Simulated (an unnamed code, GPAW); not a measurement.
**Optical response of CSeO (model structure)**

Aim: the dielectric function of CSeO (model structure), and the optical constants that follow from it. The cell was made here by substitution or stacking, whether or not such a phase is known. It was built so: All S replaced by Se in the R3m structure of CSO. The cell is first relaxed with the unnamed code.

Calculated with GPAW 26.7.0; DFT, LDA, plane-wave PAW (GPAW data sets), scalar-relativistic, RPA, optical limit.

This is a report of a sequence of runs, with most program output left out.

## 1. The starting structure

The structure is trigonal, space group R3m (No. 160). The conventional cell has a = 6.948 Å, b = 6.948 Å, c = 6.402 Å, α = 90.00°, β = 90.00°, γ = 120.00°. Nearest to Se lie 1 C at 1.64 Å. O has 1 C at 1.24 Å nearest. Nearest to C lie 1 O at 1.24 Å and 1 Se at 1.64 Å. All S replaced by Se in the R3m structure of CSO. Farther neighbours and most contacts between anions are not listed.

Structure file:

```cif
data_structure
_symmetry_space_group_name_H-M 'R3m:H'
_symmetry_Int_Tables_number 160
_cell_length_a 6.9480
_cell_length_b 6.9480
_cell_length_c 6.4024
_cell_angle_alpha 90.000
_cell_angle_beta 90.000
_cell_angle_gamma 120.000
_cell_volume 267.67
loop_
_atom_site_label
_atom_site_type_symbol
_atom_site_symmetry_multiplicity
_atom_site_Wyckoff_symbol
_atom_site_fract_x
_atom_site_fract_y
_atom_site_fract_z
_atom_site_occupancy
Se1 Se 3 a 0.00000 0.00000 0.54100 1
O1 O 3 a 0.00000 0.00000 0.99149 1
C1 C 3 a 0.00000 0.00000 0.79770 1
```

## 2. Relaxation

Spectra hang on bond lengths, so the cell is first brought to its minimum.

This step: DFT, LDA, plane-wave PAW, default files, scalar-relativistic, relaxation (unnamed code).

The input, input.yaml:

```yaml
crystal:
  lattice:
    - [3.47402486, 2.00572919, 2.1341168]
    - [-3.47402486, 2.00572919, 2.1341168]
    - [0.0, -4.01145838, 2.1341168]
  atoms:
    - { symbol: Se, position: [0.541004, 0.541004, 0.541004] }
    - { symbol: O, position: [0.991493, 0.991493, 0.991493] }
    - { symbol: C, position: [0.797703, 0.797703, 0.797703] }
kpoints:
  mp_grid: { grid: [5, 5, 5] }
scf:
  occupations: { method: fermi_dirac, width: 0.05 }
hamiltonian:
  xc: lda
output:
  forces: true
  stress: true
relax:
  f_tol: 0.02
  max_steps: 50
  cell: {}
```

On the command line:

```console
$ dft run input.yaml --threads 1 --pin off --max-ram 4096MiB --backend cpu --events-out ev --progress --plain --runs-dir out
```

It took 37 s on 1 thread of Arm Neoverse V2, shared host; peak memory 0.34 GiB.

Step by step:

```tsv
step	energy less that of the first step (eV)	largest force component (eV/Å)	pressure (GPa)	volume (Å³)
1	0.0000	7.6734	-3.27	89.22
2	-0.3232	2.9949	-0.88	82.37
3	-0.4209	1.1235	0.89	72.94
4	-0.4504	0.5698	0.13	68.38
5	-0.4670	0.2459	-0.49	64.95
6	-0.4758	0.1546	-0.14	62.30
7	-0.4753	0.0148	0.03	62.74
8	-0.4748	0.0298	-0.04	62.96
9	-0.4748	0.0010	0.00	62.95
10*	-0.4597	0.0110	-0.36	62.95
11	-0.4648	0.0027	-0.19	61.80
12	-0.4670	0.0016	-0.06	61.13
13	-0.4681	0.0011	0.00	60.76
14*	-0.4631	0.0006	-0.10	60.76
15	-0.4649	0.0008	0.00	60.18
16*	-0.4634	0.0004	-0.02	60.18
```

Relaxation steps marked * repeat the geometry before them on a plane-wave basis chosen anew for their cell, so energy and pressure can jump there.

Forces are held to the 6 operations that the run works with; a distortion that breaks them can't arise in this run.

```tsv
cell as run	before	after	change
a (Å)	4.544	3.968	-12.7 %
b (Å)	4.544	3.968	-12.7 %
c (Å)	4.544	3.968	-12.7 %
α (°)	99.74	98.53	-1.2 %
β (°)	99.74	98.53	-1.2 %
γ (°)	99.74	98.53	-1.2 %
volume (Å³/atom)	29.74	20.06	-32.5 %
```

The atoms that moved most (Å, as changes of fractional coordinates times the final cell):

```tsv
atom	dx	dy	dz	length
Se1	0.000	0.000	-0.161	0.161
O2	0.000	0.000	0.102	0.102
C3	0.000	0.000	0.059	0.059
```

The relaxed structure:

```xyz
3
Lattice="3.0070 1.7361 1.9213 -3.0070 1.7361 1.9213 0.0000 -3.4722 1.9213" Properties=species:S:1:pos:R:3 pbc="T T T"
Se    0.0000    0.0000    2.9577
O     0.0000    0.0000    5.8166
C     0.0000    0.0000    4.6567
```

The relaxation ends with a largest force component of 4.2e-4 eV/Å and a pressure of -0.02 GPa.

## 3. Ground state

First the ground state: is it a metal or has it a gap?

This step: DFT, LDA, plane-wave PAW (GPAW data sets), scalar-relativistic, ground state (GPAW 26.7.0).

The input, gs.py:

```python
from ase import Atoms
from ase.dft.bandgap import bandgap
from gpaw import GPAW, PW, FermiDirac

atoms = Atoms(['Se', 'O', 'C'],
              cell=[[3.00701633, 1.73610169, 1.92129778],
                    [-3.00701633, 1.73610169, 1.92129778],
                    [0.00000000, -3.47220338, 1.92129778]],
              scaled_positions=[[0.51314243, 0.51314243, 0.51314243],
                                [0.00914330, 0.00914330, 0.00914330],
                                [0.80791427, 0.80791427, 0.80791427]],
              pbc=[True, True, True])
atoms.calc = GPAW(mode=PW(400), xc='LDA', kpts={'size': (6, 6, 6), 'gamma': True},
                  occupations=FermiDirac(0.05), maxiter=150, txt='gs.txt')
print('energy (eV)', atoms.get_potential_energy())
print('Fermi level (eV)', atoms.calc.get_fermi_level())
print('valence electrons', atoms.calc.get_number_of_electrons())
print('gap (eV)', bandgap(atoms.calc, output=None)[0])
print('direct gap (eV)', bandgap(atoms.calc, direct=True, output=None)[0])
atoms.calc.write('gs.gpw')
```

On the command line:

```console
$ OMP_NUM_THREADS=1 python gs.py
```

This step gave:

```
energy                 : -18.67 eV
Fermi energy           : 2.207 eV
gap on the k-mesh      : 3.542 eV
direct gap on the mesh : 3.818 eV
electrons              : 16
```

There is a gap, 3.54 eV on this mesh (points off the mesh can give less), so no carriers' term is needed.

## 4. Bands for the response

The response needs many more empty bands than the density does.

This step: DFT, LDA, plane-wave PAW (GPAW data sets), scalar-relativistic, bands at fixed density (GPAW 26.7.0).

The input, nscf.py:

```python
from ase.dft.bandgap import bandgap
from gpaw import GPAW, FermiDirac

calc = GPAW('gs.gpw').fixed_density(kpts={'size': (9, 9, 9), 'gamma': True}, nbands=33, convergence={'bands': 27},
                                    occupations=FermiDirac(0.001), txt='nscf.txt')
print('gap (eV)', bandgap(calc, output=None)[0])
print('direct gap (eV)', bandgap(calc, direct=True, output=None)[0])
calc.write('full.gpw', mode='all')
```

On the command line:

```console
$ OMP_NUM_THREADS=1 python nscf.py
```

This step gave:

```
gap on the k-mesh      : 3.547 eV
direct gap on the mesh : 3.814 eV
```

## 5. Dielectric function, RPA

Local fields let the induced charge screen the field inside the cell, which as a rule lowers ε, most along directions where the density is uneven.

This step: DFT, LDA, plane-wave PAW (GPAW data sets), scalar-relativistic, RPA, optical limit (GPAW 26.7.0).

The input, df.py:

```python
from gpaw.response.df import DielectricFunction

df = DielectricFunction('full.gpw', frequencies={'type': 'nonlinear', 'domega0': 0.03, 'omega2': 8},
                        ecut=50,
                        eta=0.1,
                        nbands=27,
                        txt='df.txt')
for direction in ['x', 'z']:
    df.get_dielectric_function(xc='RPA', direction=direction, filename=f'df_{direction}.csv')
```

On the command line:

```console
$ OMP_NUM_THREADS=1 python df.py
```

Numbers from this step:

* electronic dielectric constant ε∞, mean over x, y and z (by symmetry where fewer were run): 3.073
* main peak of Im epsilon, first axis: 12.74 eV

The Im ε has structure finer than the step of the table below, so its rows give means over 0.5 eV, whole bins alone (the curve runs from 0 to 20.2 eV). Peaks (eV: height): E ∥ x 4.11: 1.91, 6.28: 1.10, 8.77: 2.22, 9.48: 2.58, 11.10: 2.50, 12.75: 2.74; E ∥ z 7.38: 15.5, 10.59: 6.07, 12.59: 6.07.

Values under the direct gap are tails of Lorentzian lines. Table of Im ε by photon energy; means over each step:

```tsv
photon energy (eV)	E ∥ x	E ∥ z
0.5	0.00312	0.00685
1.0	0.00663	0.0144
1.5	0.0111	0.0238
2.0	0.0177	0.0367
2.5	0.0292	0.0576
3.0	0.0563	0.100
3.5	0.207	0.284
4.0	1.48	1.78
4.5	1.72	3.07
5.0	1.19	3.30
5.5	0.744	3.55
6.0	0.861	2.65
6.5	0.945	2.53
7.0	0.794	8.03
7.5	0.565	8.96
8.0	0.717	1.35
8.5	1.56	1.12
9.0	1.96	1.06
9.5	2.22	1.29
10.0	1.68	1.86
10.5	1.86	5.06
11.0	2.34	4.32
11.5	2.08	3.63
12.0	1.61	3.61
12.5	1.66	5.22
13.0	2.03	2.95
13.5	2.09	2.05
14.0	1.70	1.17
14.5	1.52	1.38
15.0	1.29	1.34
15.5	1.30	0.716
16.0	1.08	0.673
16.5	0.918	0.762
17.0	0.754	0.557
17.5	0.732	0.434
18.0	0.654	0.380
18.5	0.721	0.384
19.0	0.693	0.375
19.5	0.668	0.491
```

The Re ε by photon energy:

```tsv
photon energy (eV)	E ∥ x	E ∥ z
0.0	2.58	4.07
0.5	2.58	4.08
1.0	2.61	4.14
1.5	2.65	4.23
2.0	2.72	4.38
2.5	2.83	4.61
3.0	3.03	4.98
3.5	3.47	5.70
4.0	3.81	6.68
4.5	2.53	5.58
5.0	1.88	4.77
5.5	2.16	3.72
6.0	2.37	3.81
6.5	2.16	5.49
7.0	2.20	8.92
7.5	2.28	-7.46
8.0	3.07	-1.51
8.5	3.54	0.569
9.0	2.39	1.50
9.5	1.81	2.14
10.0	1.92	3.78
10.5	2.24	3.66
11.0	1.72	1.41
11.5	1.26	0.527
12.0	0.885	0.774
12.5	1.82	0.412
13.0	1.03	-1.87
13.5	0.814	-1.75
14.0	0.479	-1.04
14.5	0.455	-0.516
15.0	0.464	-1.05
15.5	0.318	-0.681
16.0	0.249	-0.322
16.5	0.277	-0.334
17.0	0.433	-0.302
17.5	0.381	-0.161
18.0	0.573	0.0221
18.5	0.542	0.123
19.0	0.532	0.260
19.5	0.540	0.335
20.0	0.471	0.248
```

Refractive index n and extinction k against photon energy:

```tsv
photon energy (eV)	n, E ∥ x	k, E ∥ x	n, E ∥ z	k, E ∥ z
0	1.60	0	2.02	0
1	1.61	0.00204	2.03	0.00353
2	1.65	0.00530	2.09	0.00871
3	1.74	0.0155	2.23	0.0218
4	2.00	0.427	2.61	0.348
5	1.43	0.393	2.30	0.706
6	1.56	0.262	2.05	0.640
7	1.51	0.276	3.22	1.21
8	1.76	0.202	0.466	1.31
9	1.64	0.560	1.29	0.400
10	1.49	0.542	1.99	0.429
11	1.53	0.785	1.73	1.26
12	1.16	0.675	1.46	1.17
13	1.27	0.758	0.834	1.60
14	1.05	0.793	0.493	1.13
15	0.950	0.661	0.583	1.18
16	0.811	0.640	0.449	0.724
17	0.802	0.459	0.405	0.683
18	0.846	0.378	0.450	0.425
19	0.839	0.415	0.596	0.310
20	0.775	0.359	0.648	0.414
```

The loss function −Im 1/ε at q → 0 has structure finer than the step of the table below, so its rows give means over 0.5 eV, whole bins alone (the curve runs from 0 to 20.2 eV). Peaks (eV: height): E ∥ x 4.84: 0.261, 12.02: 0.485, 16.75: 1.12, 17.50: 1.10, 19.94: 1.07; E ∥ z 8.21: 0.996, 17.83: 2.65.

Values under the direct gap are tails of Lorentzian lines. Table of loss function −Im 1/ε at q → 0 by energy loss; means over each step:

```tsv
energy loss (eV)	E ∥ x	E ∥ z
0.5	4.7e-4	4.1e-4
1.0	9.7e-4	8.4e-4
1.5	0.00158	0.00132
2.0	0.00238	0.00191
2.5	0.00361	0.00269
3.0	0.00604	0.00400
3.5	0.0156	0.00815
4.0	0.0979	0.0380
4.5	0.186	0.0758
5.0	0.229	0.0960
5.5	0.143	0.127
6.0	0.134	0.121
6.5	0.165	0.0690
7.0	0.144	0.0602
7.5	0.0987	0.0777
8.0	0.0738	0.443
8.5	0.116	0.701
9.0	0.192	0.321
9.5	0.254	0.188
10.0	0.269	0.105
10.5	0.232	0.131
11.0	0.289	0.222
11.5	0.359	0.269
12.0	0.459	0.265
12.5	0.299	0.182
13.0	0.399	0.233
13.5	0.415	0.282
14.0	0.551	0.473
14.5	0.616	0.626
15.0	0.691	0.479
15.5	0.717	0.731
16.0	0.878	1.17
16.5	0.995	1.11
17.0	1.01	1.43
17.5	1.01	2.09
18.0	0.882	2.59
18.5	0.854	2.35
19.0	0.899	1.87
19.5	0.926	1.42
```

The Im ε, E ∥ x has structure finer than the step of the table below, so its rows give means over 1 eV, whole bins alone (the curve runs from 0 to 20.2 eV). Peaks (eV: height): without local fields 4.1: 2.13, 8.6: 5.14, 9.3: 4.47, 11.6: 3.43, 13.4: 2.21; with local fields 4.1: 1.91, 6.3: 1.10, 8.8: 2.22, 9.5: 2.58, 11.1: 2.50, 12.8: 2.74.

Values under the direct gap are tails of Lorentzian lines. Im ε, E ∥ x against photon energy; means over each step:

```tsv
photon energy (eV)	without local fields	with local fields
1	0.00847	0.00674
2	0.0225	0.0182
3	0.0784	0.0652
4	1.39	1.25
5	1.43	1.21
6	1.03	0.866
7	1.05	0.780
8	2.03	0.761
9	3.96	2.07
10	3.21	1.77
11	2.87	2.20
12	2.64	1.65
13	1.57	2.05
14	1.45	1.76
15	1.12	1.36
16	0.914	1.09
17	0.715	0.791
18	0.678	0.679
19	0.641	0.690
```

From ε follow the optical constants at some laser and lamp lines:

```tsv
wavelength (nm)	n x	k x	R (%) x	1/α x	n z	k z	R (%) z	1/α z
1550	1.61	0.002	5.5	78 µm	2.03	0.003	11.5	45 µm
1064	1.62	0.002	5.6	35 µm	2.04	0.004	11.7	20 µm
800	1.63	0.004	5.7	18 µm	2.06	0.006	12.0	11 µm
532	1.67	0.007	6.3	5.9 µm	2.13	0.011	13.0	3.7 µm
365	1.83	0.032	8.6	898 nm	2.34	0.039	16.2	739 nm
308	1.97	0.457	12.8	54 nm	2.61	0.371	20.7	66 nm
193	1.50	0.325	5.6	47 nm	2.26	0.469	16.7	33 nm
```

Below the direct gap, k and the depth come from the tails of the Lorentzian lines, not from transitions.

Rows near the edge hang on the gap, which this functional as a rule makes too small, and phonon-assisted absorption is left out.

At 1064 nm the birefringence n(z) − n(x) is +0.422: the crystal is uniaxial positive at this level.

## 6. What came out

```yaml
electronic_dielectric_constant_eps_infinity_mean_over_x_y_and_z_by_symmetry_where_fewer_were_run_rpa: 3.07
main_peak_of_im_epsilon_first_axis: 12.7 eV
```

**Reading.** At this level (LDA, RPA) CSeO has a mean ε∞ = 3.07 and n = 1.61 at 1550 nm (E ∥ x), and Im ε peaks at 12.7 eV (E ∥ x). The cell shrank by 32.5 % in volume. On the mesh the gap is 3.55 eV and the least direct gap 3.81 eV, so on this mesh the band edges lie at different points. Local fields change the static value along x from 2.99 to 2.58 (-14 %). Distinct maxima of Im ε, read by a parabola through the highest points, lie at 8.75 eV (2.2), 9.45 eV (2.6), 11.08 eV (2.5) and 12.74 eV (2.7) for E ∥ x. The static values by axis are 2.58 (x), 4.07 (z). At 1064 nm the birefringence n(z) − n(x) is +0.422: the crystal is uniaxial positive at this level. Excitons and phonon-assisted transitions are missing; LDA gaps are as a rule too small, which pulls the onset down and ε∞ up. The sum runs over mesh points, so small or evenly spaced maxima can still be ripples of the mesh. The curves end at 20 eV, about where the summed bands run out. In this version of GPAW the matrix elements of the optical limit are incomplete, which can lower ε − 1 by up to a tenth where first-row anions or d states rule, and shift it by more in d metals. Besides steps told in other documents, this task had 2 runs with a known fault of program or setting; those not told in a step above aren't shown.

[Machine, clock and banner lines and Python warnings are left out of the logs.]

[Logs are printed without paths, hosts, clocks, repeated set-up lines and the standing remarks that a program may print on its own settings, such as how far it seeks lower states.]

[Hosts, paths, dates, database ids (printed as entryN), source tags and the programs' standing remarks are cut or masked in the printed files.]
